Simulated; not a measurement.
# The gap of SiO2 (Cristobalite): a ladder of methods and an error budget, part 3 of 3

Wanted: the gap of SiO2 (Cristobalite) by functionals, hybrids and G0W0, carried to the basis limit, with what remains uncertain.

Density functionals, hybrids, G0W0, plane waves, PAW. Known limits of the many-body steps: not at the basis limit; coarse k mesh.

So far. Step 11 (G0W0, 4×4×2 mesh, 947 empty bands, screening to 180 eV …): Against the run with 4×4×2 mesh, 440 empty bands, screening to 108 eV, PAW set soft_1 files, the gap moves by +0.21 eV. Step 12 (G0W0@PBE, 2×2×2 mesh, 440 empty bands, screening to 108 …): Against the run with 4×4×2 mesh, 440 empty bands, screening to 108 eV, PAW set soft_1 files, the gap moves by +0.02 eV.

The database entry behind the starting cell lists a temperature of 340 K, so it need not match the best structure at ambient conditions.

In doubt: masses and optical values from hybrid runs of this build are listed as unsure (step 13), which bears on the screening that GW takes from such a start.

## (13) G0W0@HSE06, 4×4×2 mesh, 440 empty bands, screening to 108 eV, PAW set soft_1 files

One-shot GW remembers its start. Another functional's orbitals and levels show by how much.

This step: G0W0 on HSE06, plane waves, PAW; PAW set soft_1.

Contents of input.yaml:

```yaml
crystal:
  lattice:
    - [4.982, 0.0, 0.0]
    - [0.0, 4.982, 0.0]
    - [0.0, 0.0, 6.963]
  atoms:
    - { symbol: Si, position: [0.29897, 0.29897, 0.0] }
    - { symbol: Si, position: [0.20103, 0.79897, 0.25] }
    - { symbol: Si, position: [0.70103, 0.70103, 0.5] }
    - { symbol: Si, position: [0.79897, 0.20103, 0.75] }
    - { symbol: O, position: [0.23989, 0.10347, 0.17813] }
    - { symbol: O, position: [0.39653, 0.73989, 0.42813] }
    - { symbol: O, position: [0.76011, 0.89653, 0.67813] }
    - { symbol: O, position: [0.60347, 0.26011, 0.92813] }
    - { symbol: O, position: [0.73989, 0.39653, 0.57187] }
    - { symbol: O, position: [0.89653, 0.76011, 0.32187] }
    - { symbol: O, position: [0.26011, 0.60347, 0.07187] }
    - { symbol: O, position: [0.10347, 0.23989, 0.82187] }
kpoints:
  mp_grid: { grid: [4, 4, 2] }
hamiltonian:
  xc: hse06
  pseudopotentials: { kind: paw, paw: { folder: soft_1 } }
scf:
  occupations: { method: fixed }
gw:
  n_empty_bands: 440
  ecut_chi: 108
  qp_bands: [v4, c4]
  qp_kpoints: band_edges
  screening: { model: contour_deformation }
```

The run is started by

```
$ dft run input.yaml --threads 3 --pin off --max-ram 92160MiB --backend cuda --events-out ev --progress --plain --runs-dir out --devices 1 --max-vram 13GiB
```

Numbers of over 12 decimals in the logs are rounded to 6 here.

What it wrote:

```text
GPUs: using 1 of 1 available (devices: 1).
[...]
GPU FFT provider: cuFFT
GPU libraries: cuBLAS 13.8.2, cuFFT 12.4.0, cuSOLVER 12.3.4
Crystal: 12 atoms, lattice volume = 172.824 Å³
Basis set: ecut = 420 eV, 3387 PW (Γ)
Bands: 44, of which v1, the nominal top of the filled ones, is band 32 counted from 1 (31 counted from 0)
Symmetry: 8 space group operations
[...]
k-points: 12 of 32
[...]
0    35     10.7753    -5.4988    -3.1768    -9.7818  0.8900    11.8865    11.8815  root
     0    36     11.2742    -6.7387    -3.3790   -11.4411  0.8819    12.6053    12.5976  root
[...]
11    33     11.1751    -5.7197    -3.0031    -9.7916  0.8885    12.2488    12.2439  root
    11    34     11.1751    -5.7197    -3.0031    -9.7916  0.8885    12.2488    12.2439  root
    11    35     11.1751    -5.7197    -3.0031    -9.7916  0.8885    12.2488    12.2439  root
    11    36     11.1751    -5.7197    -3.0031    -9.7916  0.8885    12.2488    12.2439  root
[key lines of the parts left out:]
Free energy (F): -7097.766411 eV
Fermi energy:    -0.005412 eV
```

It took 76 s on 1 × NVIDIA H100 80GB HBM3 (shared by 6 runs) with 3 threads of AMD EPYC 7R13 (Zen 3), shared host; peak memory 2.2 GiB.

This step gave:

```
bands summed                                 : 472
RPA ε∞ on this mesh (eigenvalues)            : 1.957, 1.960, 1.960
plane waves in the screening matrix          : 451
G0W0 gap on the mesh                         : 9.337 eV
k of the valence top                         : 0, 0, 0
k of the conduction bottom                   : 0, 0, 0
starting gap on the mesh                     : 7.539 eV
least direct G0W0 gap on the computed points : 9.337 eV
```

Against the run with 4×4×2 mesh, 440 empty bands, screening to 108 eV, PAW set soft_1 files on PBE, the gap moves by +0.74 eV, while the start moved by +1.77 eV.

## (14) G0W0@PBE, 4×4×2 mesh, 440 empty bands, screening to 108 eV, plasmon pole, PAW set soft_1 files

A plasmon pole stands in for the full frequency dependence of the screening; this run shows what that costs in accuracy.

This step: G0W0 on PBE, plane waves, PAW; PAW set soft_1.

Edit input.yaml of step 13 so:

```diff
@@ -21,3 +21,3 @@
 hamiltonian:
-  xc: hse06
+  xc: pbe
   pseudopotentials: { kind: paw, paw: { folder: soft_1 } }
@@ -30,2 +30,2 @@
   qp_kpoints: band_edges
-  screening: { model: contour_deformation }
+  screening: { model: godby_needs }
```

What it wrote:

```text
GPUs: using 1 of 1 available (devices: 1).
[...]
GPU FFT provider: cuFFT
GPU libraries: cuBLAS 13.8.2, cuFFT 12.4.0, cuSOLVER 12.3.4
Crystal: 12 atoms, lattice volume = 172.824 Å³
Basis set: ecut = 420 eV, 3387 PW (Γ)
Bands: 44, of which v1, the nominal top of the filled ones, is band 32 counted from 1 (31 counted from 0)
Symmetry: 8 space group operations
[...]
k-points: 12 of 32
[...]
0    36     10.6182    -7.6367    -3.6486   -13.0111  0.8618    12.3573    12.3440  root
[...]
11    33     10.6186    -6.8570    -3.4041   -11.7556  0.8673    12.1229    12.1132  root
    11    34     10.6186    -6.8570    -3.4041   -11.7556  0.8673    12.1229    12.1132  root
    11    35     10.6186    -6.8570    -3.4041   -11.7556  0.8673    12.1229    12.1132  root
    11    36     10.6186    -6.8570    -3.4041   -11.7556  0.8673    12.1229    12.1132  root
[key lines of the parts left out:]
SCF converged after 8 iterations
Free energy (F): -7096.304376 eV
Fermi energy:    1.321772 eV
```

The job ended after 34 s (1 × NVIDIA H100 80GB HBM3 (shared by 6 runs) with 3 threads; peak memory 2.2 GiB).

This step gave:

| Property | Result |
| --- | --- |
| bands summed | 472 |
| plasmon-pole fit frequency | 22.60 eV |
| RPA ε∞ on this mesh (eigenvalues) | 2.160, 2.166, 2.166 |
| plane waves in the screening matrix | 451 |
| G0W0 gap on the mesh | 8.574 eV |
| k of the valence top | 0, 0, 0 |
| k of the conduction bottom | 0, 0, 0 |
| starting gap on the mesh | 5.765 eV |
| least direct G0W0 gap on the computed points | 8.574 eV |

Against the run with 4×4×2 mesh, 440 empty bands, screening to 108 eV, PAW set soft_1 files, the gap moves by −0.03 eV.

## (15) G0W0@PBE, 4×4×2 mesh, 440 empty bands, screening to 108 eV, hard PAW files

Other atomic data (hard PAW) test the pseudisation: the cutoff goes from 420 to 930 eV, with the same valence electrons.

This step: G0W0 on PBE, plane waves, PAW.

Edit input.yaml of step 14 so:

```diff
@@ -22,3 +22,3 @@
   xc: pbe
-  pseudopotentials: { kind: paw, paw: { folder: soft_1 } }
+  pseudopotentials: { kind: paw, source: dft }
 scf:
@@ -30,2 +30,2 @@
   qp_kpoints: band_edges
-  screening: { model: godby_needs }
+  screening: { model: contour_deformation }
```

What it wrote:

```text
GPUs: using 1 of 1 available (devices: 1).
[...]
GPU FFT provider: cuFFT
GPU libraries: cuBLAS 13.8.2, cuFFT 12.4.0, cuSOLVER 12.3.4
Crystal: 12 atoms, lattice volume = 172.824 Å³
Basis set: ecut = 930 eV, 11163 PW (Γ)
Bands: 44, of which v1, the nominal top of the filled ones, is band 32 counted from 1 (31 counted from 0)
Symmetry: 8 space group operations
[...]
k-points: 12 of 32
[...]
0    36     10.6312    -7.5610    -3.7007   -12.9662  0.8564    12.3545    12.3357  root
[...]
11    33     10.6325    -6.8204    -3.4468   -11.7403  0.8619    12.1191    12.1055  root
    11    34     10.6325    -6.8204    -3.4468   -11.7403  0.8619    12.1191    12.1055  root
    11    35     10.6325    -6.8204    -3.4468   -11.7403  0.8619    12.1191    12.1055  root
    11    36     10.6325    -6.8204    -3.4468   -11.7403  0.8619    12.1191    12.1055  root
[key lines of the parts left out:]
SCF converged after 8 iterations
Free energy (F): -7095.919976 eV
Fermi energy:    1.339024 eV
```

Elapsed: 39 s, on 1 × NVIDIA H100 80GB HBM3 (shared by 6 runs) with 3 threads; peak memory 2.7 GiB.

This step gave:

| Quantity | Value |
| --- | --- |
| bands summed | 472 |
| RPA ε∞ on this mesh (eigenvalues) | 2.157, 2.164, 2.164 |
| plane waves in the screening matrix | 451 |
| G0W0 gap on the mesh | 8.626 eV |
| k of the valence top | 0, 0, 0 |
| k of the conduction bottom | 0, 0, 0 |
| starting gap on the mesh | 5.766 eV |
| least direct G0W0 gap on the computed points | 8.626 eV |

Against the run with 4×4×2 mesh, 440 empty bands, screening to 108 eV, PAW set soft_1 files, the gap moves by +0.02 eV.

## (16) G0W0@LDA, 4×4×2 mesh, 440 empty bands, screening to 108 eV, PAW set soft_1 files

This step: G0W0 on LDA, plane waves, PAW; PAW set soft_1.

Edit input.yaml of step 15 so:

```diff
@@ -21,4 +21,4 @@
 hamiltonian:
-  xc: pbe
-  pseudopotentials: { kind: paw, source: dft }
+  xc: lda
+  pseudopotentials: { kind: paw, paw: { folder: soft_1 }, xc_functional: pbe }
 scf:
```

What it wrote:

```text
GPUs: using 1 of 1 available (devices: 1).
[...]
GPU FFT provider: cuFFT
GPU libraries: cuBLAS 13.8.2, cuFFT 12.4.0, cuSOLVER 12.3.4
Crystal: 12 atoms, lattice volume = 172.824 Å³
Basis set: ecut = 420 eV, 3387 PW (Γ)
Bands: 44, of which v1, the nominal top of the filled ones, is band 32 counted from 1 (31 counted from 0)
Symmetry: 8 space group operations
[...]
k-points: 12 of 32
[...]
0    36     10.0235    -7.4432    -3.7927   -13.2707  0.8543    12.0867    12.0582  root
[...]
11    33     10.0023    -6.5664    -3.4801   -11.8541  0.8603    11.8317    11.8099  root
    11    34     10.0023    -6.5664    -3.4801   -11.8541  0.8603    11.8317    11.8099  root
    11    35     10.0023    -6.5664    -3.4801   -11.8541  0.8603    11.8317    11.8099  root
    11    36     10.0023    -6.5664    -3.4801   -11.8541  0.8603    11.8317    11.8099  root
[key lines of the parts left out:]
SCF converged after 8 iterations
Free energy (F): -6890.781777 eV
Fermi energy:    0.989461 eV
```

Run time: 23 s. Hardware: 1 × NVIDIA H100 80GB HBM3 (shared by 6 runs) with 3 threads; peak memory 1.8 GiB.

This step gave:

- bands summed: 472
- RPA ε∞ on this mesh (eigenvalues): 2.206, 2.214, 2.214
- plane waves in the screening matrix: 451
- G0W0 gap on the mesh: 8.544 eV
- k of the valence top: 0, 0, 0
- k of the conduction bottom: 0, 0, 0
- starting gap on the mesh: 5.520 eV
- least direct G0W0 gap on the computed points: 8.544 eV

Against the run with 4×4×2 mesh, 440 empty bands, screening to 108 eV, PAW set soft_1 files on HSE06, the gap moves by −0.79 eV, while the start moved by −2.02 eV.

## (17) The ladder

Times are wall times on 1 × NVIDIA H100 80GB HBM3 (shared by 6 runs) with 3 threads of AMD EPYC 7R13 (Zen 3), shared host, good to a factor of about two. G0W0 rows are gaps on the mesh, lowered by the amount that the mesh misses the start's edges, a rough step that assumes the same correction there.

```tsv
level	gap (eV)	least direct gap (eV)	time
PBE	5.77	5.77	9.6 s
LDA	5.52	5.52	10 s
r2SCAN	6.38	6.38	15 s
HSE06	7.54	7.54	34 s
PBE0	8.31	8.31	27 s
DDH-PBE0	10.31	10.31	57 s
G0W0@PBE (155 empty bands)	8.45	-	18 s
G0W0@PBE (440 empty bands)	8.60	-	29 s
G0W0@PBE (947 empty bands)	8.81	-	60 s
G0W0@PBE (440 empty bands, 2×2×2)	8.62	-	14 s
G0W0@HSE06 (440 empty bands)	9.34	-	76 s
G0W0@PBE (440 empty bands, plasmon pole)	8.57	-	34 s
G0W0@PBE (440 empty bands, hard PAW)	8.63	-	39 s
G0W0@LDA (440 empty bands)	8.54	-	23 s
```

## (18) Adding up the best estimate

```tsv
term	eV	running total (eV)
G0W0 on the mesh, top rung	8.810	8.810
to the limit, by a line in one over the bands through the two top rungs	+0.194	9.004
```

Changes that are not added in, each against a run with equal bands and cutoff:

```tsv
change	eV
the coarser 2×2×2 mesh (change of the correction alone)	+0.02
start HSE06	+0.74
plasmon pole in place of full frequency	−0.03
hard PAW files	+0.02
start LDA	−0.06
```

## (19) Summary of results

```yaml
pbe_gap: 5.77 eV, direct
hse06: 7.54 eV
pbe0: 8.31 eV
ddh_pbe0: 10.31 eV
g0w0_top_rung_on_the_mesh: 8.81 eV
best_estimate_g0w0_pbe: 9.00 eV
gw_settings_of_the_top_rung: 4×4×2 mesh, 947 empty bands, screening to 180 eV, PAW set soft_1 files
known_limits: one-shot GW, static lattice; coarse k mesh
```

In words: The best estimate for G0W0@PBE is 9.00 eV, direct on the mesh, against 5.77 eV at the start. The pair of rungs below gives a limit −0.30 eV away. Of the changes left open the largest, +0.74 eV, comes from starting at HSE06. Among the functionals PBE0 comes nearest: −0.70 eV from the estimate. That ranking leans on the start chosen for G0W0. The RPA ε∞ on the GW mesh averages 2.2 against 2.3 from perturbation theory, which takes a denser mesh of its own and holds the xc response as well. All runs took 8 min, 61 % of it in G0W0. The 4×4×2 mesh is coarse for this cell (its supercell is 14 Å along the shortest edge). The RPA ε∞ on it, from the PBE start, is 2.15; such meshes misread the long-range screening, most where the gap is narrow.

[Paths, hosts, dates, memory and timing lines, banners, echoed tables and standing remarks are left out of the program output.]

[Logs are printed without paths, hosts, clocks, repeated set-up lines and the standing remarks that a program may print on its own settings, such as how far it seeks lower states.]

[Runs of the session that timed out or met a known fault of the program may be left out.]

[Cells called generated may have been cut or substituted from an entry of the Crystallography Open Database or the Materials Project.]

[Hosts, paths, dates, database ids (printed as entryN), source tags and the programs' standing remarks are cut or masked in the printed files.]
